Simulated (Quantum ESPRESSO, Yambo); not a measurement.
# TlCl (Fm-3m): one start, several treatments of the self-energy, part 2 of 2

Aim: compare treatments of exchange, screening and correlation for the gap of TlCl (Fm-3m).

Quantum ESPRESSO 7.5 and Yambo 5.3.0; LDA and many-body steps on it, plane waves. Known limits of the many-body steps: not at the basis limit; exchange with frozen shells missing; no spin-orbit coupling.

So far. Step 2 (Empty states on the mesh, 4×4×4 mesh, 438 bands): On this mesh the gap is 2.175 eV. Step 4 (G0W0, Godby-Needs plasmon pole): The gap on the mesh goes from 2.18 eV to 3.93 eV, a correction of +1.75 eV.

## (5) One-shot COHSEX

This step: one-shot COHSEX on LDA, plane waves, norm-conserving pseudopotentials.

Contents of gw4.in:

```
HF_and_locXC
gw0
dyson
cohsex
em1s
rim_cut
RandQpts= 1000000
RandGvec= 1 RL
EXXRLvcs= 54 Ry
VXCRLvcs= 216 Ry
Chimod= "HARTREE"
% BndsRnXs
 1 | 184 |
%
NGsBlkXs= 10.5 Ry
% LongDrXs
 1 | 1 | 1 |
%
% GbndRnge
 1 | 184 |
%
DysSolver= "n"
ExtendOut
% QPkrange
 3 | 3 | 9 | 12 |
 1 | 1 | 9 | 12 |
%
```

Launch:

```bash
$ OMP_NUM_THREADS=1 mpirun -n 4 yambo -F gw4.in -J gw4 -C gw4 > gw4.log
```

Log:

```text
 Yambo, version 5.3.0

 [02] CORE Variables Setup
 =========================

  [... cell, symmetries and grids as in the set-up ...]

  [02.05] Energies & Occupations
  ==============================

  [X] === General ===
  [X] Electronic Temperature                        :  0.000000  0.000000 [eV K]
  [X] Bosonic    Temperature                        :  0.000000  0.000000 [eV K]
  [X] Finite Temperature mode                       : no
  [X] El. density                                   :  0.29965E+24 [cm-3]
  [X] Fermi Level                                   :  3.521173 [eV]

  [X] === Gaps and Widths ===
  [X] Conduction Band Min                           :  2.175479 [eV]
  [X] Valence Band Max                              :  0.000000 [eV]
  [X] Filled Bands                                  :  10
  [X] Empty Bands                                   :    11   438
  [X] Direct Gap                                    :  2.175479 [eV]
  [X] Direct Gap localized at k                     :  3
  [X] Indirect Gap                                  :  2.175479 [eV]
  [X] Indirect Gap between kpts                     :  3  3
  [X] Last valence band width                       :  2.271194 [eV]
  [X] 1st conduction band width                     :  4.579423 [eV]

 [03] Transferred momenta grid and indexing
 ==========================================

 IBZ Q-points                                      :   8
 BZ  Q-points                                      :   64

 K/Q-points units:
 rlu = crystal or reduced units; cc = cartesian coordinates; iku = interal k-units

 Q [1]          [rlu]:  0.000000  0.000000  0.000000
 Q [2]          [rlu]:  0.27021E-17  0.27021E-17  0.25000
 Q [3]          [rlu]: -0.54041E-17 -0.54041E-17 -0.50000
[...]
QP @ state[ 1 ] b range:   9  12
 QP @ state[ 2 ] K range:  3  3
 QP @ state[ 2 ] b range:   9  12

 [xc] Functional : Slater exchange(X)+Perdew & Wang(C)
 [xc] LIBXC used to calculate xc functional
  PP Number of Atomic Species                      :  2
  NLCC RL compoments                               :  24045
  PP Number of Atomic Species                      :  2
  NLCC RL compoments                               :  24045

 [xc] E_xc :  -9.372665 [Ha]
      E_xc :  -18.74533 [Ry]

  Local XC kind (lXC) : Slater exchange(X)+Perdew & Wang(C)
  Non-Local XC kind (nlXC) : Hartree-Fock

  Corrections @ K [1] :  [eV]
 <9|nlXC|9> = -18.07756 -0.29281E-17 <9|lXC|9> = -13.66538  0.94224E-25
 <10|nlXC|10> = -18.07765  0.54133E-17 <10|lXC|10> = -13.66538 -0.14161E-15
 <11|nlXC|11> = -6.272672  0.12388E-17 <11|lXC|11> = -10.42818  0.19026E-21
[...]
Corrections @ K [3] :  [eV]
[...]
<11|nlXC|11> = -5.118275 -0.36744E-17 <11|lXC|11> = -8.435000  0.47204E-16
 <12|nlXC|12> = -5.793239  0.25428E-17 <12|lXC|12> = -9.488837 -0.76707E-16

 [08] Dyson equation: Newton solver
 ==================================

 [Newton] Sc step       :  0.100000 [eV]
 [Newton] Sc steps      :  1

  [08.01] G0W0 (COHSEX)
  =====================

  [  GW  ] Bands range     :   1  12

  QP @ state[ 1 ] K range:  1  1
  QP @ state[ 1 ] b range:   9  12
  QP @ state[ 2 ] K range:  3  3
  QP @ state[ 2 ] b range:   9  12

   Sc Empty Bands                                   : no
   Sc bands terminator                              : no
   Sx RL components                                 :  3071

   QP @ state[ 1 ] K range                          :  1  1
   QP @ state[ 1 ] b range                          :   9  12
   QP @ state[ 2 ] K range                          :  3  3
   QP @ state[ 2 ] b range                          :   9  12
   GF WF`s kind                                     : Slater exchange(X)+Perdew & Wang(C)
   Xs energies kind                                 : Slater exchange(X)+Perdew & Wang(C)
   Xs WF`s kind                                     : Slater exchange(X)+Perdew & Wang(C)

 [11] Game Over & Game summary
```

Numbers from this step:

| Item | Value |
| --- | --- |
| quasiparticle gap on the points computed | 5.468 eV |
| starting gap on the mesh | 2.175 eV |
| k of the valence top | 0, 0, -0.5 |
| k of the conduction bottom | 0, 0, -0.5 |
| least direct quasiparticle gap on the computed points | 5.468 eV |
| Z at the valence top | 1 |
| Z at the conduction bottom | 1 |

Against G0W0 in Yambo (4×4×4 mesh, 184 bands, screening to 142.9 eV, Godby-Needs plasmon pole), the gap moves by +1.541 eV.

## (6) One-shot Hartree-Fock

This step: one-shot Hartree-Fock on LDA, plane waves, norm-conserving pseudopotentials.

Contents of gw5.in:

```
HF_and_locXC
rim_cut
RandQpts= 1000000
RandGvec= 1 RL
EXXRLvcs= 54 Ry
VXCRLvcs= 216 Ry
% QPkrange
 3 | 3 | 9 | 12 |
 1 | 1 | 9 | 12 |
%
```

Launch:

```bash
$ OMP_NUM_THREADS=1 mpirun -n 4 yambo -F gw5.in -J gw5 -C gw5 > gw5.log
```

Log:

```text
 Yambo, version 5.3.0

 [02] CORE Variables Setup
 =========================

  [... cell, symmetries and grids as in the set-up ...]

  [02.05] Energies & Occupations
  ==============================

  [X] === General ===
  [X] Electronic Temperature                        :  0.000000  0.000000 [eV K]
  [X] Bosonic    Temperature                        :  0.000000  0.000000 [eV K]
  [X] Finite Temperature mode                       : no
  [X] El. density                                   :  0.29965E+24 [cm-3]
[...]
[xc] E_xc :  -9.372665 [Ha]
      E_xc :  -18.74533 [Ry]

  Local XC kind (lXC) : Slater exchange(X)+Perdew & Wang(C)
  Non-Local XC kind (nlXC) : Hartree-Fock

  Corrections @ K [1] :  [eV]
 <9|nlXC|9> = -18.07756 -0.29281E-17 <9|lXC|9> = -13.66538  0.94224E-25
 <10|nlXC|10> = -18.07765  0.54133E-17 <10|lXC|10> = -13.66538 -0.14161E-15
 <11|nlXC|11> = -6.272672  0.12388E-17 <11|lXC|11> = -10.42818  0.19026E-21
[...]
Corrections @ K [3] :  [eV]
[...]
<11|nlXC|11> = -5.118275 -0.36744E-17 <11|lXC|11> = -8.435000  0.47204E-16
 <12|nlXC|12> = -5.793239  0.25428E-17 <12|lXC|12> = -9.488837 -0.76707E-16

 [08] Game Over & Game summary
```

Numbers from this step:

```
quasiparticle gap on the mesh                         : 8.243 eV
starting gap on the mesh                              : 2.175 eV
k of the valence top                                  : 0, 0, -0.5
k of the conduction bottom                            : 0, 0, -0.5
least direct quasiparticle gap on the computed points : 8.243 eV
```

Against G0W0 in Yambo (4×4×4 mesh, 184 bands, screening to 142.9 eV, Godby-Needs plasmon pole), the gap moves by +4.316 eV.

## (7) Side by side

```tsv
run	mesh	bands	screening cutoff (eV)	DFT gap (eV)	gap on the mesh (eV)	direct (eV)
G0W0, Godby-Needs plasmon pole	4×4×4	184	142.9	2.175	3.927	3.927
one-shot COHSEX	4×4×4	184	142.9	2.175	5.468	5.468
one-shot Hartree-Fock	4×4×4	-	-	2.175	8.243	8.243
```

## (8) Results

| Item | Value |
| --- | --- |
| G0W0, Godby-Needs plasmon pole | 3.927 eV |
| one-shot COHSEX | 5.468 eV |
| one-shot Hartree-Fock | 8.243 eV |
| known limits | not at the basis limit; exchange with frozen shells missing; no spin-orbit coupling |

One-shot COHSEX: +1.541 eV against G0W0, Godby-Needs plasmon pole. One-shot Hartree-Fock: +4.316 eV against G0W0, Godby-Needs plasmon pole. Bare exchange alone opens the gap to 8.24 eV; against G0W0, correlation takes back 4.32 eV. Static COHSEX lies above G0W0: it lacks the factor Z and overstates the Coulomb hole of the filled states. Bands and cutoff are finite, so the gap is not at the basis limit. The miss can reach some tenths of an eV and take either sign; the mesh is an error of its own. Where an edge is built on 6p states of lead, bismuth or thallium, scalar-relativistic gaps usually stand too wide, by a few tenths to over one eV. The norm-conserving file of at least one element keeps a d shell over frozen s and p shells of the same row. Exchange with those shells is missing from the self-energy, an error of 0.3 to 0.9 eV in cases checked, whose sign depends on which edge lies on those atoms. The many-body steps are scalar-relativistic: spin-orbit coupling is not in them.

[Paths, hosts, dates, memory and timing lines, banners, echoed tables and standing remarks are left out of the program output.]

[Logs are printed without paths, hosts, clocks, repeated set-up lines and the standing remarks that a program may print on its own settings, such as how far it seeks lower states.]

[Runs of the session that timed out or met a known fault of the program may be left out.]

[Hosts, paths, dates, database ids (printed as entryN), source tags and the programs' standing remarks are cut or masked in the printed files.]
